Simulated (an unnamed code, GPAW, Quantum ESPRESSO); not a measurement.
# Bands by layer and vacuum level of monolayer T-VS2, part 2 of 8

Aim: the bands that angle-resolved photoemission would see on monolayer T-VS2, and the vacuum level.

unnamed code, Quantum ESPRESSO 7.5 and GPAW 26.7.0; DFT, PBEsol, plane-wave PAW, default files, scalar-relativistic (the session's first sound run).

So far: The structure; Relaxation; Bands by layer.

### 3. Bands by layer (continued)

A(k,E), total, spin dn over k along the path and E. Zero: Fermi level.

Ten even steps from '_' (0.03 eV⁻¹) to '@' (4.11 eV⁻¹), each cell a mean:
```
==--::....::--++==--..______..--------::..________..------==
....::::::::::....______________......______________........
......::::::::::....__________....::::::::::::::::::::::....
******++++==--======::......::==++++++====--------==++++****
--========--------==++++==++++==::................::::--==--
______....::--------==**@@##==----::......______..::::..____
________________....::**++**--....::::------::::::..________
______________....::++::..::==--::................__________
__________..::--==**==......--++++++==::::::::::..__________
______..::::..::==--::------::--::::--====--::::--..________
....::--::..------..__......__..::......::------==++--::....
**++==::--====--::::::::::::::::--==::::::::::::::--==++****
====++****--::--::::==++++++==::::----::--==++++++++++======
....----------....--::..__..::--::..------::........::--::..
::--::....======--..__________..::--====::..________..::--::
##++--==++==------....________..::----------::::::::----==##
--====--::..____..::::::::::::::..____::::............::----
________________________________________..::::....::::::..__
____________________________________________..::::..________
____________________________________________________________
____________________________________________________________
____________________________________________________________
```
Columns: k along the path (Å⁻¹) from 0 to 3.03; rows upwards: E (eV) from -7.7 to 2.86.

A(k,E), top over k along the path and E. Zero: Fermi level.

Ten even steps from '_' (0.01 eV⁻¹) to '@' (1.85 eV⁻¹), each cell a mean:
```
--::..____..::====--::..__..::--::::::::..______..::::..::--
........::::::......__________........______________........
__________......__________________..________________________
..............::::::..______..::::::::....______________....
........::::::::--====------====--::::....____________......
______............::--##@@##--::....______________......____
______________......::======::......................________
____________......::==::..::==--::................__________
__________::====++**++......==******++--::::::--..__________
______..--==::::====--==--==--==::--==**++========..________
....--==::..----==..__......__..--......--======++##==::....
####++----++====::..............----::::::::::::::==****####
######%%##==::--::::::--------::::==--::--====++++++******##
::::==++======::..::::..__....::....--------::::::::--==::::
::==--..::==++==::..__________..::--==++::............::==::
%%++====**++====--..__________..--======================++%%
==++++==::..____..::--::::::--::..____::--::..::::::::--++==
__....________________......____________..--::..::::----..__
__________________________________________..::----::..______
____________________________________________________________
____________________________________________________________
____________________________________________________________
```
Columns: k along the path (Å⁻¹) from 0 to 3.03; rows upwards: E (eV) from -7.7 to 2.86.

A(k,E), middle over k along the path and E. Zero: Fermi level.

Ten even steps from '0' (0.02 eV⁻¹) to '9' (3.19 eV⁻¹), each cell a mean:
```
753222466421012433443111134457
234444322100000133211111112332
222333321100000112223333333222
877765544321012355666666667778
999987666654335555555666667999
555444444446765432222333445555
111123333336764333333222332111
000000111245555322222232210000
000000112441113433211111000000
000011013311111211232111100000
011110222100100110011221222110
442113322112221222211111123344
223442123346665333222344443322
001232211331113311122222222210
011012333100000133321000000110
321233333100000123321111111123
222210001222222210011000000122
000000000001110000000110011100
000000000000000000000011100000
000000000000000000000000000000
000000000000000000000000000000
000000000000000000000000000000
```
Columns: k along the path (Å⁻¹) from 0 to 3.03; rows upwards: E (eV) from -7.7 to 2.86.

Peaks of A(k,E) at the labelled points: for each region the eleven nearest the zero at most, each over 6 % of that point's highest, and the highest may be left out; weight and spread sum the levels within three half widths or 0.3 eV, so near peaks share levels. Peaks of the spectral function, the first 40 of 61 rows:

| point | weight on | E (eV) | A (1/eV) | weight near the peak | rms spread of levels (eV) |
| --- | --- | --- | --- | --- | --- |
| K | total | -4.74 | 8.508 | 6 | 0.081 |
| K | total | -2.8 | 6.826 | 6 | 0.185 |
| K | total | 0.74 | 4.936 | 6 | 0.33 |
| K | total | 1.2 | 4.23 | 5 | 0.239 |
| K | total | 2.64 | 4.724 | 4 | 0.126 |
| K | top | -4.72 | 2.394 | 1.699 | 0.083 |
| K | top | -3.14 | 1.652 | 1.797 | 0.194 |
| K | top | -2.8 | 1.839 | 1.797 | 0.194 |
| K | top | 0.72 | 0.359 | 0.388 | 0.3 |
| K | top | 1.22 | 0.328 | 0.36 | 0.254 |
| K | top | 2.62 | 0.65 | 0.553 | 0.126 |
| K | middle | -4.76 | 1.72 | 1.171 | 0.072 |
| K | middle | -2.78 | 2.162 | 1.493 | 0.107 |
| K | middle | 0.74 | 3.641 | 4.485 | 0.331 |
| K | middle | 1.2 | 3.129 | 3.727 | 0.239 |
| K | middle | 2.64 | 2.846 | 2.405 | 0.126 |
| K | middle | 2.76 | 2.845 | 2.405 | 0.126 |
| Γ | total | -5.22 | 3.034 | 2 | 0.057 |
| Γ | total | -3.08 | 5.617 | 4 | 0.082 |
| Γ | total | -1.78 | 3.559 | 2 | 0.003 |
| Γ | total | -0.5 | 4.326 | 4 | 0.293 |
| Γ | total | 0.14 | 10.93 | 8 | 0.18 |
| Γ | top | -5.22 | 0.749 | 0.498 | 0.057 |
| Γ | top | -3.06 | 0.83 | 0.578 | 0.082 |
| Γ | top | -1.78 | 1.031 | 0.611 | 0.003 |
| Γ | top | 0.18 | 2.718 | 1.858 | 0.135 |
| Γ | middle | -5.22 | 1.174 | 0.77 | 0.057 |
| Γ | middle | -3.08 | 2.809 | 2.023 | 0.082 |
| Γ | middle | -1.78 | 0.639 | 0.283 | 0.003 |
| Γ | middle | -0.52 | 2.837 | 3.043 | 0.293 |
| Γ | middle | 0.08 | 3.736 | 2.694 | 0.225 |
| Γ | middle | 0.62 | 1.285 | 2.694 | 0.225 |
| M | total | -5.94 | 3.152 | 2 | 0.048 |
| M | total | -4.72 | 3.418 | 2 | 0.012 |
| M | total | -3.2 | 4.782 | 4 | 0.153 |
| M | total | -2.26 | 3.767 | 2 | 0.014 |
| M | total | -1.48 | 3.724 | 2 | 0.005 |
| M | total | -0.84 | 2.331 | 2 | 0.234 |
| M | total | -0.38 | 2.213 | 2 | 0.234 |
| M | total | 0.46 | 2.257 | 3 | 0.264 |

The DOS has structure finer than the step of the table below, so its rows give means over 1 eV, whole bins alone (the curve runs from -16.1 to 6.12 eV). Peaks (eV: height): total -12.3: 5.19, -4.7: 4.82, -3.2: 5.37, 0.9: 4.51; S 3p -4.7: 3.77, -3.2: 3.30, -2.2: 2.25, -1.5: 2.12; V 3d -4.7: 0.759, -3.1: 2.04, 1.0: 3.47, 3.1: 1.93; S 3s -12.3: 4.60.

* holds the states left over by the projection beside any projected weight of its own. The DOS by E, zero at the Fermi level; means over each step; values in states/eV/cell:

| E (eV) | total | S 3p | V 3d | S 3s | V 4p* | V 4s |
| --- | --- | --- | --- | --- | --- | --- |
| -15 | 3.5e-4 | 6.3e-6 | 0 | 1.9e-4 | 0 | 1.4e-4 |
| -14 | 0.433 | 0.0139 | 6.6e-4 | 0.266 | 0.00136 | 0.151 |
| -13 | 1.48 | 0.0479 | 0.0526 | 1.22 | 0.00916 | 0.145 |
| -12 | 2.09 | 0.0342 | 0.164 | 1.85 | 0.0103 | 0.0265 |
| -11 | 0 | 0 | 0 | 0 | 0 | 0 |
| -10 | 0 | 0 | 0 | 0 | 0 | 0 |
| -9 | 0 | 0 | 0 | 0 | 0 | 0 |
| -8 | 0 | 0 | 0 | 0 | 0 | 0 |
| -7 | 0 | 0 | 0 | 0 | 0 | 0 |
| -6 | 0.377 | 0.264 | 0.0688 | 0.00573 | 0.00443 | 0.0341 |
| -5 | 2.49 | 1.85 | 0.441 | 0.0668 | 0.0518 | 0.0748 |
| -4 | 1.99 | 1.37 | 0.480 | 0.0592 | 0.0386 | 0.0412 |
| -3 | 3.70 | 2.31 | 1.23 | 0.0800 | 0.0569 | 0.0209 |
| -2 | 2.31 | 1.82 | 0.382 | 0.0512 | 0.0472 | 0.0101 |
| -1 | 1.29 | 0.882 | 0.370 | 0.0115 | 0.0238 | 0.00250 |
| 0 | 1.90 | 0.403 | 1.44 | 0.0165 | 0.0380 | 0.00937 |
| 1 | 3.64 | 0.819 | 2.76 | 0.00466 | 0.0354 | 0.0262 |
| 2 | 1.12 | 0.334 | 0.708 | 0.0264 | 0.0460 | 0.00620 |
| 3 | 2.91 | 1.18 | 1.52 | 0.0927 | 0.108 | 0.00783 |
| 4 | 0.265 | 0.0919 | 0.145 | 0.0133 | 0.0104 | 0.00381 |
| 5 | 0.184 | 0.00221 | 0.00164 | 0.00601 | 0.163 | 0.0111 |

This run's widths, added to any smearing of the DOS itself: Gaussian 0.15 eV, Lorentzian 0.05 eV plus 0.03 an eV of depth. The intensity by binding energy, zero at the Fermi level; values in % of the maximum within 13 eV:

| binding energy (eV) | 21.2 eV | 100 eV | 600 eV | 1486.7 eV | 9251.7 eV |
| --- | --- | --- | --- | --- | --- |
| -1 | 0.522 | 0.543 | 0.526 | 0.256 | 0.100 |
| 0 | 26.0 | 32.4 | 19.2 | 6.47 | 1.13 |
| 1 | 22.8 | 21.6 | 21.3 | 9.29 | 1.91 |
| 2 | 50.2 | 42.0 | 52.5 | 25.5 | 6.79 |
| 3 | 93.4 | 93.8 | 85.3 | 36.8 | 8.55 |
| 4 | 34.9 | 31.7 | 35.4 | 16.9 | 5.12 |
| 5 | 38.8 | 33.4 | 41.0 | 20.4 | 6.51 |
| 6 | 7.15 | 6.23 | 7.68 | 3.90 | 1.47 |
| 7 | 0.791 | 0.793 | 1.11 | 0.692 | 0.422 |
| 8 | 0.378 | 0.480 | 0.827 | 0.630 | 0.503 |
| 9 | 0.230 | 0.446 | 0.965 | 0.848 | 0.773 |
| 10 | 0.156 | 0.621 | 1.61 | 1.54 | 1.49 |
| 11 | 0.114 | 1.54 | 4.43 | 4.38 | 4.36 |
| 12 | - | 19.8 | 58.0 | 58.0 | 58.0 |
| 13 | - | 12.9 | 42.1 | 42.7 | 43.2 |
| 14 | - | 3.77 | 13.4 | 13.8 | 14.4 |
| 15 | - | 0.677 | 2.16 | 2.18 | 2.23 |
| 16 | - | 0.308 | 0.921 | 0.913 | 0.917 |

Maxima picked by a test of local sharpness, so broad peaks and shoulders can be missing; peaks within 0.45 eV of a curve's cut are left out. Valence peaks, by row:

| photon energy (eV) | binding energy (eV) | height (% of the maximum within 13 eV) | main shell | its share (%) |
| --- | --- | --- | --- | --- |
| 21.2 | 4.65 | 66.31 | S 3p | 70.59 |
| 21.2 | 3.1 | 100 | V 3d | 52.25 |
| 21.2 | 2.05 | 50.78 | S 3p | 70.97 |
| 21.2 | 1.5 | 45.12 | S 3p | 73.61 |
| 21.2 | 0.2 | 45.15 | V 3d | 86.81 |
| 100 | 12.35 | 34.13 | S 3s | 70.99 |
| 100 | 4.65 | 55.39 | S 3p | 50.88 |
| 100 | 3.1 | 100 | V 3d | 70.5 |
| 100 | 2 | 42.34 | S 3p | 50.38 |
| 100 | 1.55 | 36.6 | S 3p | 53.43 |
| 100 | 0.2 | 56.71 | V 3d | 93.25 |
| 600 | 12.35 | 100 | S 3s | 93.81 |
| 600 | 4.65 | 70.27 | S 3p | 75.91 |
| 600 | 3.1 | 91.38 | S 3p | 59.43 |
| 600 | 2.05 | 53.34 | S 3p | 76.98 |
| 600 | 1.5 | 46.78 | S 3p | 80.9 |
| 600 | 0.2 | 33.23 | V 3d | 76.52 |
| 1487 | 12.35 | 100 | S 3s | 97.54 |
| 1487 | 4.65 | 34.63 | S 3p | 77.41 |
| 1487 | 3.15 | 39.6 | S 3p | 69.7 |
| 1487 | 2.05 | 25.95 | S 3p | 79.5 |
| 1487 | 1.5 | 22.28 | S 3p | 85.36 |
| 1487 | 0.3 | 11.18 | V 3d | 58.35 |
| 9252 | 12.35 | 100 | S 3s | 98.79 |
| 9252 | 4.65 | 10.12 | S 3p | 51.1 |
| 9252 | 3.15 | 9.128 | S 3p | 58.31 |
| 9252 | 2.1 | 6.969 | S 3p | 57.38 |

From the Fermi level. The planar mean, electrostatic potential by z:

z (Å), planar mean, electrostatic potential (eV) and a bar from the least value:
```
      0.0       5.62 ##############################
      0.5       5.62 ##############################
      1.0       5.62 ##############################
      1.5       5.62 ##############################
      2.0       5.62 ##############################
      2.5       5.62 ##############################
      3.0       5.62 ##############################
      3.5       5.62 ##############################
      4.0       5.62 ##############################
      4.5       5.61 ##############################
      5.0       5.60 ##############################
      5.5       5.54 ##############################
      6.0       5.21 #############################
      6.5       3.61 ##########################
      7.0      -3.06 ############
      7.5      -7.31 ####
      8.0      -7.00 ####
      8.5      -8.02 ##
      9.0      -9.12 
      9.5      -7.23 ####
     10.0      -7.43 ###
     10.5      -6.70 #####
     11.0      -0.40 ##################
     11.5       4.39 ###########################
     12.0       5.37 #############################
     12.5       5.57 ##############################
     13.0       5.61 ##############################
     13.5       5.61 ##############################
     14.0       5.62 ##############################
     14.5       5.62 ##############################
     15.0       5.62 ##############################
     15.5       5.62 ##############################
     16.0       5.62 ##############################
     16.5       5.62 ##############################
     17.0       5.62 ##############################
     17.5       5.62 ##############################
```

The intensity has structure finer than the step of the table below, so its rows give means over 0.5 eV, whole bins alone (the curve runs from -16.1 to 1.43 eV). Peaks (eV: height): S K-beta -3.08: 99.9; S K-beta, E along x -4.67: 89.8, -3.08: 100; S K-beta, E along y -4.67: 89.8, -3.08: 100; S K-beta, E along z -2.17: 105; S L2,3 -12.38: 100.0.

Shapes are the site's partial DOS without matrix elements, which overweights lines from ligand s bands. The intensity by emission energy less the core level's binding energy, zero at the Fermi level; means over each step; values in % of the unpolarised maximum:

| emission energy less the core level's binding energy (eV) | S K-beta | S K-beta, E along x | S K-beta, E along y | S K-beta, E along z | S L2,3 | V L-alpha |
| --- | --- | --- | --- | --- | --- | --- |
| -15.5 | 0.465 | 0.446 | 0.446 | 0.503 | 1.50 | 0.293 |
| -15.0 | 0.580 | 0.543 | 0.543 | 0.654 | 2.60 | 0.386 |
| -14.5 | 0.807 | 0.728 | 0.728 | 0.966 | 6.22 | 0.557 |
| -14.0 | 1.20 | 1.08 | 1.08 | 1.46 | 14.2 | 0.937 |
| -13.5 | 1.72 | 1.60 | 1.60 | 1.95 | 25.4 | 2.00 |
| -13.0 | 2.26 | 2.19 | 2.19 | 2.42 | 52.5 | 5.46 |
| -12.5 | 2.51 | 2.40 | 2.40 | 2.74 | 92.1 | 11.4 |
| -12.0 | 2.01 | 1.86 | 1.86 | 2.33 | 66.3 | 9.48 |
| -11.5 | 1.40 | 1.32 | 1.32 | 1.56 | 18.1 | 3.43 |
| -11.0 | 1.19 | 1.17 | 1.17 | 1.23 | 5.65 | 1.39 |
| -10.5 | 1.21 | 1.22 | 1.22 | 1.20 | 2.83 | 0.863 |
| -10.0 | 1.34 | 1.36 | 1.36 | 1.29 | 1.74 | 0.693 |
| -9.5 | 1.55 | 1.59 | 1.59 | 1.46 | 1.19 | 0.648 |
| -9.0 | 1.85 | 1.92 | 1.92 | 1.71 | 0.868 | 0.672 |
| -8.5 | 2.30 | 2.41 | 2.41 | 2.07 | 0.667 | 0.754 |
| -8.0 | 2.96 | 3.14 | 3.14 | 2.60 | 0.534 | 0.907 |
| -7.5 | 4.05 | 4.37 | 4.37 | 3.40 | 0.444 | 1.17 |
| -7.0 | 6.07 | 6.74 | 6.74 | 4.73 | 0.389 | 1.70 |
| -6.5 | 10.8 | 12.5 | 12.5 | 7.33 | 0.388 | 3.23 |
| -6.0 | 22.3 | 26.7 | 26.7 | 13.5 | 0.622 | 8.45 |
| -5.5 | 42.5 | 49.3 | 49.3 | 28.9 | 1.43 | 18.3 |
| -5.0 | 70.4 | 77.2 | 77.2 | 56.7 | 2.93 | 33.1 |
| -4.5 | 83.3 | 86.0 | 86.0 | 77.8 | 3.93 | 41.2 |
| -4.0 | 78.0 | 73.8 | 73.8 | 86.4 | 2.73 | 44.8 |
| -3.5 | 89.9 | 84.8 | 84.8 | 100 | 2.76 | 74.6 |
| -3.0 | 97.9 | 97.8 | 97.8 | 98.1 | 3.51 | 92.8 |
| -2.5 | 88.4 | 82.6 | 82.6 | 100 | 3.16 | 54.0 |
| -2.0 | 83.9 | 74.2 | 74.2 | 103 | 2.56 | 37.4 |
| -1.5 | 72.2 | 62.0 | 62.0 | 92.6 | 1.39 | 32.2 |
| -1.0 | 46.0 | 38.1 | 38.1 | 61.7 | 0.651 | 34.9 |
| -0.5 | 24.9 | 20.9 | 20.9 | 32.5 | 0.814 | 60.1 |
| 0.0 | 14.4 | 11.8 | 11.8 | 19.0 | 0.558 | 48.2 |
| 0.5 | 7.19 | 6.06 | 6.06 | 9.15 | 0.125 | 10.3 |
| 1.0 | 4.23 | 3.72 | 3.72 | 5.17 | 0.0783 | 2.86 |

Window up to 6.1 eV. Shell moments, by row:

| element | shell | occupied states an atom | centre of occupied part (eV) | rms width of occupied part (eV) | centre up to the window's top (eV) | rms width up to the window's top (eV) |
| --- | --- | --- | --- | --- | --- | --- |
| S | 3s | 1.81 | -11.86 | 2.555 | -11.24 | 3.893 |
| S | 3p | 4.386 | -3.306 | 1.68 | -2.054 | 2.76 |
| V | 4s | 0.5104 | -10.07 | 4.426 | -8.066 | 6.363 |
| V | 4p* | 0.2618 | -3.785 | 2.964 | 3.269 | 4.017 |
| V | 3d | 3.821 | -3.173 | 2.732 | -0.2718 | 3.005 |

Table of broadened DOS, unweighted empty DOS by E, zero at the Fermi level; read off at these points:

| E (eV) | broadened DOS, unweighted empty DOS (states/eV/cell) |
| --- | --- |
| -0.93 | 1.6e-5 |
| -0.62 | 0.00344 |
| -0.33 | 0.123 |
| -0.03 | 0.880 |
| 0.28 | 2.14 |
| 0.57 | 3.52 |
| 0.88 | 4.11 |
| 1.18 | 3.31 |
| 1.48 | 1.95 |
| 1.77 | 0.736 |
| 2.08 | 0.913 |
| 2.48 | 2.31 |
| 2.77 | 2.78 |
| 3.08 | 3.15 |
| 3.38 | 2.43 |
| 3.67 | 0.941 |
| 3.98 | 0.146 |
| 4.28 | 0.00727 |
| 4.58 | 0.00450 |
| 4.88 | 0.0621 |
| 5.17 | 0.286 |
| 5.47 | 0.619 |

Recipe: projected DOS times atomic cross section and asymmetry factor (unpolarised light, 54.7° from the beam), occupied states only, Fermi edge at 20 K, a Lorentzian width of 0.05 eV growing by 0.03 eV per eV of binding energy, and a resolution of 0.15 eV. Each atom is damped by exp[−depth/(λ cos θ)], θ = 0° from the normal, λ from the universal curve. Curves are cut 10 eV under the photon energy, above any shell that the free atom's threshold puts out of reach, or at the lower edge of the window: 11.2 eV at 21.2 eV, 16.1 eV at 100 eV, 16.1 eV at 600 eV, 16.1 eV at 1486.7 eV and 16.1 eV at 9251.7 eV. A star in tables and legends marks shells that hold the states left over by the projection (1.1 % of the filled ones), a stand-in for orbitals that the files don't project on. Matrix elements of the solid and inelastic losses aren't modelled, nor non-dipole terms, which matter above 3 keV.

Share of each shell in the spectrum's area (%), by photon energy:

| shell | 21.2 eV | 100 eV | 600 eV | 1486.7 eV | 9251.7 eV |
| --- | --- | --- | --- | --- | --- |
| S 3s | 0.0 | 11.8 | 34.1 | 54.9 | 84.6 |
| S 3p | 56.7 | 31.5 | 44.4 | 34.6 | 10.2 |
| V 4s | 0.1 | 0.3 | 1.1 | 2.0 | 4.5 |
| V 3d | 43.2 | 56.3 | 20.2 | 8.2 | 0.6 |

Cross sections used, in Mb an electron:

| shell | 21.2 eV | 100 eV | 600 eV | 1486.7 eV | 9251.7 eV |
| --- | --- | --- | --- | --- | --- |
| S 3s | - | 0.12 | 0.0063 | 9.8e-4 | 1.0e-5 |
| S 3p | 1.1 | 0.13 | 0.0034 | 2.5e-4 | 5.0e-7 |
| V 4s | 0.075 | 0.024 | 0.0014 | 2.5e-4 | 3.8e-6 |
| V 3d | 2.0 | 0.54 | 0.0035 | 1.4e-4 | 6.8e-8 |

Cost of the run (unnamed code, SCF, states at listed k-points, fields at the nuclei and DOS, PBEsol, spin-polarised, VS2, 3 atoms, k-mesh 12×12×1, cutoff 420 eV): 7 s of wall time on 4 threads of Arm Neoverse V2, shared host.

(Part 2 of 8 ends here.)

[Logs are printed without paths, hosts, clocks, repeated set-up lines and the standing remarks that a program may print on its own settings, such as how far it seeks lower states.]

[Hosts, paths, dates, database ids (printed as entryN), source tags and the programs' standing remarks are cut or masked in the printed files.]

[Maps of the electrostatic potential energy from the unnamed code leave out the sawtooth potential of an applied field or a dipole correction, so their vacuum need not be flat; work functions include it.]
